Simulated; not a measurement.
**CsSnI3 (Pm-3m): following an unstable mode**

Wanted: the energy along a soft mode of CsSnI3 (Pm-3m) and the structure at the end.

Method: DFT PBEsol, scalar-relativistic, plane waves, PAW; PAW set soft_1.

The database entry behind the starting cell lists a temperature of 500 K, so it need not match the best structure at ambient conditions.

In doubt: the program warns that the response may not be converged on this k-mesh (step 2), which bears on dielectric and field responses.

## 1. The structure

It takes space group Pm-3m (No. 221, cubic). Conventional cell: a = 6.137 Å, b = 6.137 Å, c = 6.137 Å, α = 90.00°, β = 90.00°, γ = 90.00°. Nearest to Cs lie 12 I at 4.34 Å. Sn has 6 I at 3.07 Å nearest. Nearest to I lie 2 Sn at 3.07 Å and 4 Cs at 4.34 Å. Farther neighbours and most contacts between anions are not listed.

Coordinates:

```cif
data_structure
_symmetry_space_group_name_H-M 'P 1'
_symmetry_Int_Tables_number 1
_cell_length_a 6.1366
_cell_length_b 6.1366
_cell_length_c 6.1366
_cell_angle_alpha 90.000
_cell_angle_beta 90.000
_cell_angle_gamma 90.000
_cell_volume 231.09
loop_
_atom_site_label
_atom_site_type_symbol
_atom_site_fract_x
_atom_site_fract_y
_atom_site_fract_z
_atom_site_occupancy
Cs1 Cs 0.00000 0.00000 0.00000 1
Sn2 Sn 0.50000 0.50000 0.50000 1
I3 I 0.00000 0.50000 0.50000 1
I4 I 0.50000 0.00000 0.50000 1
I5 I 0.50000 0.50000 0.00000 1
```

## 2. Phonons on a q mesh

The cell comes from relaxations at this level that are not shown. Stability and thermal properties need the whole zone. Linear response on a 2×2×2 q mesh gives force constants as far as a supercell of that size would.

input.yaml

```yaml
crystal:
  lattice:
    - [6.136567928, 0.0, 0.0]
    - [0.0, 6.136567928, 0.0]
    - [0.0, 0.0, 6.136567928]
  atoms:
    - { symbol: Cs, position: [0.0, 0.0, 0.0] }
    - { symbol: Sn, position: [0.5, 0.5, 0.5] }
    - { symbol: I, position: [0.0, 0.5, 0.5] }
    - { symbol: I, position: [0.5, 0.0, 0.5] }
    - { symbol: I, position: [0.5, 0.5, 0.0] }
kpoints:
  mp_grid: { grid: [6, 6, 6] }
hamiltonian:
  xc: pbesol
  pseudopotentials: { kind: paw, paw: { folder: soft_1 }, xc_functional: pbe }
scf:
  occupations: { method: gaussian, width: 0.01 }
output:
  eigenvalues: true
phonons:
  method: dfpt
  qmesh: [2, 2, 2]
  temperatures: { t_max: 1000, t_step: 50 }
  qpath:
    path:
      - [[0.0, 0.0, 0.0], [0.0, 0.5, 0.0], [0.5, 0.5, 0.0], [0.0, 0.0, 0.0], [0.5, 0.5, 0.5], [0.0, 0.5, 0.0]]
      - [[0.5, 0.5, 0.5], [0.5, 0.5, 0.0]]
    npoints: 10
```

The run is started by

```sh
$ dft run input.yaml --threads 4 --pin off --max-ram 10240MiB --backend cpu --events-out ev --progress --plain --runs-dir out
```

Numbers of over 12 decimals in the logs are rounded to 6 here.

The log of the run:

```text
Engine: dft, aarch64-unknown-linux-gnu
Pseudopotentials: kind: paw
Pseudopotential: Cs, paw, valence charge 9, recommended cutoff 420 eV (normal), soft_1/Cs.paw
Pseudopotential: Sn, paw, valence charge 14, recommended cutoff 420 eV (normal), soft_1/Sn.paw
Pseudopotential: I, paw, valence charge 17, recommended cutoff 420 eV (normal), soft_1/I.paw
Functional definition: PBEsol
  exchange = pbesol_x
  correlation = pbesol_c
Crystal: 5 atoms, lattice volume = 231.088 Å³
Basis set: ecut = 420 eV, 4553 PW (Γ), exchange–correlation on 90×90×90 points (8 copies of the dense FFT grid, shifted against one another)
Bands: 45, of which v1, the nominal top of the filled ones, is band 37 counted from 1 (36 counted from 0)
Symmetry: 48 space group operations
k-points: 20 of 216
Non-local potential: Cs, projectors of the file, l = 0: 3, l = 1: 2, l = 2: 2, l = 3: 2
Non-local potential: Sn, projectors of the file, l = 0: 2, l = 1: 2, l = 2: 2, l = 3: 1
Non-local potential: I, projectors of the file, l = 0: 2, l = 1: 2, l = 2: 2, l = 3: 1
PAW form: soft (Blöchl's): semilocal exchange-correlation on the pseudo side does not see the compensation charge
PAW frozen core: Cs, regenerated for the run's functional, and the local potential with it (the file was generated under x = pbe(κ = 0.804, μ = 0.219515), c = pbe(β = 0.066725))
PAW frozen core: Sn, regenerated for the run's functional, and the local potential with it (the file was generated under x = pbe(κ = 0.804, μ = 0.219515), c = pbe(β = 0.066725))
PAW frozen core: I, regenerated for the run's functional, and the local potential with it (the file was generated under x = pbe(κ = 0.804, μ = 0.219515), c = pbe(β = 0.066725))
PAW one-centre angular grid: Cs, 194 points (default); XC on 64 Gauss nodes
PAW one-centre angular grid: Sn, 590 points (default); XC on 64 Gauss nodes
PAW one-centre angular grid: I, 590 points (default); XC on 64 Gauss nodes
Initial density: superposition of atomic densities (chi_scale 0.1, normalization cell, long waves kept (reshape's long-wave potential 0.00 eV rms))
Initial wavefunctions: pseudopotential atomic-orbital guess
Functional: x = pbesol(κ = 0.804, μ = 0.123457), c = pbesol(β = 0.046)
SCF iter   1: F=—  HF=-33839.050865 eV  |F-HF|=—  |Δ(HF+E_count)|=         —  Δρ=2.54e-2  dr2=3.37e0  ethr=3.10e-3  ⟨swp⟩=9.2  Hψ=4093  notcnv=0
preconditioner: auto → LDOS  [insulator: Δε(μ)=0.436 eV  Ē_g=9.290 eV  σ=0.010 eV  W_gap=0.66  n_scr=32 (ndim 8)  ℏωp=13.8 eV  f_vac=0.062  D(μ)=1.43/eV (n_scr^D=6)  ε∞_Penn≈3.2  β→1.0]
SCF iter   2: F=—  HF=-33838.604895 eV  |F-HF|=—  |Δ(HF+E_count)|=   4.46e-1  Δρ=2.18e-2  dr2=2.30e0  ethr=3.10e-3  ⟨swp⟩=5.3  Hψ=2219  notcnv=0  defer=44
preconditioner: auto → Resta (q_TF=auto, 2.257 Å⁻¹)  ε∞=2.9  [insulator: Δε(μ)=0.348 eV  Ē_g=9.984 eV  σ=0.010 eV  W_gap=1.00  n_scr=32 (ndim 8)  ℏωp=13.8 eV  f_vac=0.071  D(μ)=0.00/eV (n_scr^D=0)  ε∞_Penn≈2.9  β→0.5]
SCF iter   3: F=—  HF=-33837.566119 eV  |F-HF|=—  |Δ(HF+E_count)|=    1.04e0  Δρ=3.19e-3  dr2=3.11e-2  ethr=3.10e-3  ⟨swp⟩=4.2  Hψ=1814  notcnv=0  defer=41
SCF iter   4: F=—  HF=-33837.566282 eV  |F-HF|=—  |Δ(HF+E_count)|=   1.63e-4  Δρ=1.56e-3  dr2=3.66e-3  ethr=4.20e-5  ⟨swp⟩=3.2  Hψ=2010  notcnv=0  defer=41
SCF iter   5: F=—  HF=-33837.562859 eV  |F-HF|=—  |Δ(HF+E_count)|=   3.42e-3  Δρ=6.65e-4  dr2=1.01e-3  ethr=4.95e-6  ⟨swp⟩=2.4  Hψ=1927  notcnv=0  defer=41
SCF iter   6: F=—  HF=-33837.562848 eV  |F-HF|=—  |Δ(HF+E_count)|=   1.12e-5  Δρ=1.21e-4  dr2=5.00e-5  ethr=1.37e-6  ⟨swp⟩=3.1  Hψ=1790  notcnv=0  defer=41
SCF iter   7: F=—  HF=-33837.562945 eV  |F-HF|=—  |Δ(HF+E_count)|=   9.69e-5  Δρ=6.47e-5  dr2=1.36e-5  ethr=6.75e-8  ⟨swp⟩=2.0  Hψ=1696  notcnv=0  defer=41
SCF iter   8: F=—  HF=-33837.562943 eV  |F-HF|=—  |Δ(HF+E_count)|=   2.20e-6  Δρ=2.47e-5  dr2=1.85e-6  ethr=1.84e-8  ⟨swp⟩=2.0  Hψ=1279  notcnv=0  defer=41
SCF iter   9: F=—  HF=-33837.562913 eV  |F-HF|=—  |Δ(HF+E_count)|=   2.98e-5  Δρ=5.52e-6  dr2=9.19e-8  ethr=2.51e-9  ⟨swp⟩=2.4  Hψ=1561  notcnv=0  defer=41
SCF iter  10: F=—  HF=-33837.562913 eV  |F-HF|=—  |Δ(HF+E_count)|=   5.19e-9  Δρ=8.79e-7  dr2=2.55e-9  ethr=1.24e-10  ⟨swp⟩=2.0  Hψ=1599  notcnv=0  defer=41
[...]
SCF 1 converged in 12 iterations: F = -33837.562913 eV  dr2 = 1.43e-12
  greatest PAW one-centre occupation: 0.999 electrons in one spin orbital (limit 2), on the I atom at site 4 (counted from 0), in its partial waves of l = 2
Initial density: read from a saved state, or passed on in memory by an earlier SCF of this step, an earlier step, the calling program or the single point that the run made first
[...]
eigensolver tolerance schedule: the retry pair's looser diagonalisation over-reported the residual by 111927.75 of it (diagonalisation noise at an unbounded share of the residual, at the tolerance the schedule requests for it); recorded, not acted on — ethr = c·dr2/N_el stays at c = 1.0e-1
preconditioner: auto → Resta (q_TF=auto, 2.257 Å⁻¹)  ε∞=3.0  [insulator: Δε(μ)=0.112 eV  Ē_g=9.713 eV  σ=0.010 eV  W_gap=1.00  n_scr=32 (ndim 8)  ℏωp=13.8 eV  f_vac=0.117  D(μ)=0.00/eV (n_scr^D=0)  ε∞_Penn≈3.0]
[...]
SCF 2 converged in 8 iterations: F = -33837.562913 eV  dr2 = 2.36e-12
  greatest PAW one-centre occupation: 0.999 electrons in one spin orbital (limit 2), on the I atom at site 2 (counted from 0), in its partial waves of l = 2
k-points: 40 of 216 (irreducible under 8 space group operations, time reversal used)
[...]
SCF iter   1: F=—  HF=-33837.562946 eV  |F-HF|=—  |Δ(HF+E_count)|=         —  Δρ=1.27e-6  dr2=2.91e-9  ethr=5.32e-7  ⟨swp⟩=3.6  Hψ=10695  notcnv=0  defer=238
eigensolver tolerance schedule: the retry pair's looser diagonalisation over-reported the residual by 135433.34 of it (diagonalisation noise at an unbounded share of the residual, at the tolerance the schedule requests for it); recorded, not acted on — ethr = c·dr2/N_el stays at c = 1.0e-1
preconditioner: auto → Resta (q_TF=auto, 2.257 Å⁻¹)  ε∞=3.0  [insulator: Δε(μ)=0.112 eV  Ē_g=9.734 eV  n_scr=32 (ndim 8)  ℏωp=13.8 eV  f_vac=0.117  ε∞_Penn≈3.0]
SCF iter   2: F=—  HF=-33837.562913 eV  |F-HF|=—  |Δ(HF+E_count)|=   3.29e-5  Δρ=7.41e-7  dr2=9.62e-10  ethr=3.93e-12  ⟨swp⟩=4.5  Hψ=5583  notcnv=0  defer=237
SCF iter   3: F=—  HF=-33837.562913 eV  |F-HF|=—  |Δ(HF+E_count)|=  3.20e-10  Δρ=4.76e-7  dr2=4.03e-10  ethr=1.30e-12  ⟨swp⟩=2.0  Hψ=1903  notcnv=0  defer=237
SCF iter   4: F=—  HF=-33837.562913 eV  |F-HF|=—  |Δ(HF+E_count)|=  1.16e-10  Δρ=3.16e-7  dr2=1.80e-10  ethr=1.00e-12  ⟨swp⟩=1.0  Hψ=1703  notcnv=0  defer=237
[...]
NSCF: frozen V_eff on 20 k-points
NSCF: frozen V_eff on 64 k-points
DFPT response loops at q = (0, 0, 0) (fractional): preconditioner auto → Resta (q_TF=auto, 2.257 Å⁻¹)  ε∞=23.1 (no band partly filled); β = 1.00, the filter's whole step (`scf.mixing.beta` (0.50) is not read by the response loops at its default; to damp them type it under 1.00, their step now; it binds the ground state too); Broyden in place of MSR1
NSCF: frozen V_eff on 128 k-points
DFPT response loops at q = (0, 0, -0.5) (fractional): mixed as the last ones told, above
NSCF: frozen V_eff on 128 k-points
DFPT response loops at q = (0, -0.5, -0.5) (fractional): mixed as the last ones told, above
NSCF: frozen V_eff on 128 k-points
DFPT response loops at q = (-0.5, -0.5, -0.5) (fractional): mixed as the last ones told, above
SCF converged after 12 iterations
Free energy (F): -33837.562913 eV
Harris-Foulkes:  -33837.562913 eV  (|F-HF|=1.46e-11)
Internal energy: -33837.562913 eV  (E = F + TS)
E sigma→0 (E₀):  -33837.562913 eV
Fermi energy:    5.808185 eV
--- Per-component energies (eV) ---
  E_band       = -1403.899316
  E_kinetic    = 788.488234
  E_local      = -9402.078771  (includes V_loc(G=0)·N_el)
  E_nonlocal   = 524.434651
  E_hartree    = 4275.955644
  E_xc         = -624.291189
  E_vxc        = -550.183026  (∫ρ·V_xc dr)
  E_paw        = -23383.119284  (= ΣΔE_a)
  E_vpaw       = -1316.464526  (= ΣTr[D̂ρ^β])
  E_aug_tail   = -0.007151  (compensation charges beyond the density's cutoff)
  E_ewald      = -6018.610458
  E_core_change = 1.665411  (= ΣΔE_core)
  E_smearing   = -0.000000  (= −TS)
  E_closure    = 0.000000  (closes the sum)
  Σ components = -33837.562913   (vs F -33837.562913, Δ=0.00e0)
--- Band table (eV; the first three rows and the last of 20) ---
  k-point 0: bands = [... 33 lower, 3.1833, 3.3643, 3.3643, 3.3643, 7.6457, 8.5512, 8.5512, 8.8810, ... 4 higher]
  k-point 1: bands = [... 33 lower, 3.1347, 3.3162, 3.3162, 3.3360, 7.9446, 8.7152, 8.7993, 8.9764, ... 4 higher]
  k-point 2: bands = [... 33 lower, 3.0428, 3.2497, 3.2497, 3.5485, 7.6859, 8.6848, 9.1508, 9.2597, ... 4 higher]
  k-point 19: bands = [... 33 lower, 3.8319, 3.8319, 3.8319, 5.7525, 5.8649, 5.8649, 5.8649, 8.4590, ... 4 higher]
--- Phonons (Γ-DFPT): 4 representative perturbations + reference (Σ response iterations 13) ---
  ASR residual: 1.399e-4 → 0.000e0 eV/Å²; symmetrization residual: 3.066e-5 eV/Å²
  ASR residual per site (eV/Å²): 1.40e-4 4.57e-5 7.03e-5 7.03e-5 7.03e-5
  Γ frequencies (cm⁻¹): -8.35 -8.35 -8.35 0.00 0.00 0.00 19.00 19.00 19.00 23.50 23.50 23.50 66.08 66.08 66.08
  Unit cell's response to a homogeneous field: 3 representative field directions (Σ response iterations 21)
  ε∞ (high-frequency dielectric tensor):
       11.801115    -0.000000     0.000000
       -0.000000    11.801115     0.000000
        0.000000     0.000000    11.801115
  ε⁰ (static dielectric tensor): not given — the deck does not say what the cell's rigid motions are, and on a molecule in a box or a wire the rigid rotations would enter the sum over the modes at Γ. For a crystal or a slab, whose only rigid motions are the translations, set phonons.rigid_motions: translations.
  Born effective charges Z* (e; rows j = field, columns β = displacement):
    site 0:
         1.37462    0.00000    0.00000
        -0.00000    1.37462    0.00000
         0.00000    0.00000    1.37462
    site 1:
         5.95368    0.00000   -0.00000
         0.00000    5.95368    0.00000
         0.00000    0.00000    5.95368
    site 2:
        -6.01563   -0.00000    0.00000
        -0.00000   -0.65633    0.00000
        -0.00000    0.00000   -0.65633
    site 3:
        -0.65633   -0.00000    0.00000
         0.00000   -6.01563    0.00000
         0.00000    0.00000   -0.65633
    site 4:
        -0.65633   -0.00000    0.00000
         0.00000   -0.65633    0.00000
         0.00000    0.00000   -6.01563
  Z* charge neutrality: 5.007e-3 e pre-enforcement
  solved inside a basis spanned on the 6×6×6 k-mesh, on 10×10×10 k-points transformed towards the longest dipole, which do not settle them: ε∞ is read to err by 1.7e-1, Z* by 2.6e-1 e; Z* is corrected for what the basis lacks
  optical modes at Γ without the LO–TO term, one row a degenerate level:
      ω (cm⁻¹)  modes    IR ((D/Å)²/amu)
         -8.35      3             2.3157
         19.00      3             0.0000
         23.50      3             0.6587
         66.08      3            38.8824
  optical modes at Γ + LO–TO along q̂ = [1.0000, 0.0000, 0.0000]:
      ω (cm⁻¹)  modes    IR ((D/Å)²/amu)
         -8.35      2             1.5438
          9.57      1             0.0520
         19.00      3             0.0000
         23.50      2             0.4391
         24.76      1             0.0265
         66.08      2            25.9216
        122.70      1            13.8737
  optical modes at Γ + LO–TO along q̂ = [0.0000, 1.0000, 0.0000]:
      ω (cm⁻¹)  modes    IR ((D/Å)²/amu)
         -8.35      2             1.5438
          9.57      1             0.0520
         19.00      3             0.0000
         23.50      2             0.4391
         24.76      1             0.0265
         66.08      2            25.9216
        122.70      1            13.8737
  optical modes at Γ + LO–TO along q̂ = [0.0000, 0.0000, 1.0000]:
      ω (cm⁻¹)  modes    IR ((D/Å)²/amu)
         -8.35      2             1.5438
          9.57      1             0.0520
         19.00      3             0.0000
         23.50      2             0.4391
         24.76      1             0.0265
         66.08      2            25.9216
        122.70      1            13.8737
--- Phonons (arbitrary-q DFPT): 4 irreducible q on the 2×2×2 mesh ---
  q = [0.0000, 0.0000, 0.0000] (star 1, of the zone-centre solve; hermiticity 4.88e-5, symmetrization 1.12e-10): -8.35 -8.35 -8.35 -0.00 -0.00 0.00 19.00 19.00 19.00 23.50 23.50 23.50 66.08 66.08 66.08
  q = [0.0000, 0.0000, -0.5000] (star 3, 9 solved perturbations in 504 linear systems a pass and spin channel, the states on 64 of 216 k-point pairs; hermiticity 1.32e-5, symmetrization 1.22e-11): 7.95 7.95 14.17 14.17 27.01 27.07 27.07 31.94 33.35 34.43 34.43 70.50 70.50 110.06 115.87
  q = [0.0000, -0.5000, -0.5000] (star 3, 9 solved perturbations in 504 linear systems a pass and spin channel, the states on 64 of 216 k-point pairs; hermiticity 7.17e-6, symmetrization 2.57e-12): -20.41 10.75 11.59 11.59 26.99 26.99 30.81 30.81 34.94 44.96 72.37 108.45 112.33 112.33 118.42
  q = [-0.5000, -0.5000, -0.5000] (star 1, 4 solved perturbations in 184 linear systems a pass and spin channel, the states on 64 of 216 k-point pairs; hermiticity 1.85e-5, symmetrization 2.35e-11): -20.41 -20.41 -20.41 9.83 9.83 9.83 43.38 43.38 43.38 108.07 108.07 114.95 114.95 114.95 120.74
  sum rule: each row above includes the acoustic sum rule's correction from the zone centre's row sums; it moved no ω² by more than (0.53 cm⁻¹)²
  mesh force constants: q→R imaginary residual 4.89e-18; ASR residual 1.399e-4 → 0.000e0 eV/Å²; symmetrization residual 4.441e-15 eV/Å²
  interpolated dispersion: 63 rows × 15 modes
  density of states and harmonic sums: on the 10×10×10 q-mesh, interpolated from the force constants of a 2×2×2 supercell (with the dipole–dipole term)
  largest difference from the sums on the solved wave vectors: F 2.14e-1 eV, S 2.74e-4 and C_V 6.00e-5 eV/K
  zero-point energy: 0.042883 eV/cell   skipped modes (ω ≤ 0): 60, of them read as no rigid motion or as one in doubt: 57 (8.010e-1 modes/cell left out, lowest -20.41 cm⁻¹)   left out of the sums: 5.36e-2 of the cell's modes: C_V's classical limit lies that fraction below 3 k_B per atom; for a crystal, a wire or a layer, F and S can be off by more, and a phonons.interpolated_qmesh denser along its periods is the remedy for the sampling
```

Run time: 8.5 min. Hardware: 4 threads of Arm Neoverse V2, shared host; peak memory 2.2 GiB; 33 min of CPU time.

This step gave:

```
gap on the k-mesh                                       : 0.1124 eV
volume per atom                                         : 46.22 Å³
sum-rule residual before enforcement                    : 1.40e-4 eV/Å²
lowest frequency on the path                            : -20.41 cm⁻¹
point group                                             : m-3m
highest frequency on the path or at a solved wavevector : 124.3 cm⁻¹
highest optical mode at the zone centre (no LO-TO term) : 66.08 cm⁻¹
lowest optical zone-centre mode                         : -8.35 cm⁻¹
lowest mode on the q mesh (acoustic modes at Γ apart)   : -20.41 cm⁻¹
```

Frequencies (cm⁻¹) solved at each irreducible wavevector; negative means imaginary. Frequencies by wavevector, by row:

```csv
q in reciprocal lattice units,star,mode 1,mode 2,mode 3,mode 4,mode 13,mode 14,mode 15
0 0 0,1,-8.3,-8.3,-8.3,0,66.1,66.1,66.1
0 0 -0.5,3,8,8,14.2,14.2,70.5,110.1,115.9
0 -0.5 -0.5,3,-20.4,10.8,11.6,11.6,112.3,112.3,118.4
-0.5 -0.5 -0.5,1,-20.4,-20.4,-20.4,9.8,115,115,120.7
```

Interpolated from a 2×2×2 q mesh, with the LO-TO term (at Γ the limit along the path; where Γ stands inside the path, tables give the limit on arrival). The phonon branches at the labelled points (cm⁻¹):

```csv
point,branch 1,branch 2,branch 3,branch 4,branch 12,branch 13,branch 14,branch 15
Γ,-8,-8,0,0,25,66,66,123
halfway,3,3,11,11,68,68,71,124
X,8,8,14,14,70,70,110,116
halfway,-8,9,10,19,79,95,111,118
M,-20,11,12,12,108,112,112,118
halfway,7,7,14,17,73,77,87,122
Γ,-8,-8,0,0,25,66,66,123
halfway,9,9,9,14,79,90,90,120
R,-20,-20,-20,10,115,115,115,121
halfway,-10,-6,10,12,92,98,112,119
X,8,8,14,14,70,70,110,116
jump to R,-20,-20,-20,10,115,115,115,121
halfway,-20,-9,-9,10,108,114,114,120
M,-20,11,12,12,108,112,112,118
```

Symmetry leaves 4 wavevectors to solve. The lowest mode among them, the acoustic zeros apart, lies at q = (0, -0.5, -0.5) and is imaginary, 20.4i cm⁻¹, so the energy falls along it.

## 3. The mode frozen in, largest atomic shift 0 Å

The mode followed lies at q = (0, -0.5, -0.5) with frequency 20.4i cm⁻¹, the softest among the wavevectors solved. At small amplitude the distorted cell has space group no. 127 by a symmetry search on the positions. The undistorted cell that holds it gives the zero of energy on the same k mesh.

System of this step: CsSnI3. Symmetry: Pm-3m, No. 221, cubic system. The conventional cell has a = 6.137 Å, b = 6.137 Å, c = 6.137 Å, α = 90.00°, β = 90.00°, γ = 90.00°. Nearest to Cs lie 12 I at 4.34 Å. Sn has 6 I at 3.07 Å nearest. Nearest to I lie 2 Sn at 3.07 Å and 4 Cs at 4.34 Å. I has 2 Sn at 3.07 Å and 4 Cs at 4.34 Å nearest. Farther neighbours and most contacts between anions are not listed.

input.yaml

```yaml
crystal:
  lattice:
    - [-6.136567928, 0.0, 0.0]
    - [0.0, -6.136567928, -6.136567928]
    - [0.0, -6.136567928, 6.136567928]
  atoms:
    - { symbol: Cs, position: [0.0, 0.5, 0.5] }
    - { symbol: Cs, position: [0.0, 0.0, 0.0] }
    - { symbol: Sn, position: [0.5, 0.0, 0.5] }
    - { symbol: Sn, position: [0.5, 0.5, 0.0] }
    - { symbol: I, position: [0.0, 0.0, 0.5] }
    - { symbol: I, position: [0.0, 0.5, 0.0] }
    - { symbol: I, position: [0.5, 0.25, 0.75] }
    - { symbol: I, position: [0.5, 0.75, 0.25] }
    - { symbol: I, position: [0.5, 0.75, 0.75] }
    - { symbol: I, position: [0.5, 0.25, 0.25] }
kpoints:
  mp_grid: { grid: [6, 4, 4] }
hamiltonian:
  xc: pbesol
  pseudopotentials: { kind: paw, paw: { folder: soft_1 }, xc_functional: pbe }
scf:
  occupations: { method: gaussian, width: 0.01 }
output:
  forces: true
  stress: true
  eigenvalues: true
```

The log of the run:

```text
[...]
Crystal: 10 atoms, lattice volume = 462.175 Å³
Basis set: ecut = 420 eV, 9053 PW (Γ), exchange–correlation on 90×120×120 points (8 copies of the dense FFT grid, shifted against one another)
Bands: 89, of which v1, the nominal top of the filled ones, is band 74 counted from 1 (73 counted from 0)
Symmetry: 32 space group operations
[...]
k-points: 24 of 96
[...]
k-point 0: bands = [... 70 lower, 3.3635, 3.3635, 3.8120, 4.9074, 6.3505, 6.3505, 7.6452, 8.5505, ... 8 higher]
  k-point 1: bands = [... 70 lower, 3.2974, 3.3811, 3.6834, 4.2053, 6.9858, 7.1917, 7.9706, 8.7520, ... 8 higher]
  k-point 2: bands = [... 70 lower, 3.4536, 3.4536, 3.4936, 3.4936, 8.3101, 8.3101, 8.4746, 8.4746, ... 8 higher]
  k-point 23: bands = [... 70 lower, 3.8135, 3.8135, 4.9086, 4.9086, 6.3503, 6.3503, 6.3504, 6.3504, ... 8 higher]
[key lines of the parts left out:]
SCF converged after 10 iterations
Free energy (F): -67675.139736 eV
Fermi energy:    5.809359 eV
P = ⅓ Tr σ = -0.0226 GPa (-0.226 kbar)
```

It took 17 s on 4 threads; peak memory 1.5 GiB.

Numbers from this step:

* pressure: -0.02256 GPa
* gap on the k-mesh: 0.1136 eV
* energy from the undistorted cell: 0 meV/atom

The run ends at a pressure of -0.02 GPa.

(Continued in part 2 of 3.)

[Logs are printed without paths, hosts, clocks, repeated set-up lines and the standing remarks that a program may print on its own settings, such as how far it seeks lower states.]

[Hosts, paths, dates, database ids (printed as entryN), source tags and the programs' standing remarks are cut or masked in the printed files.]
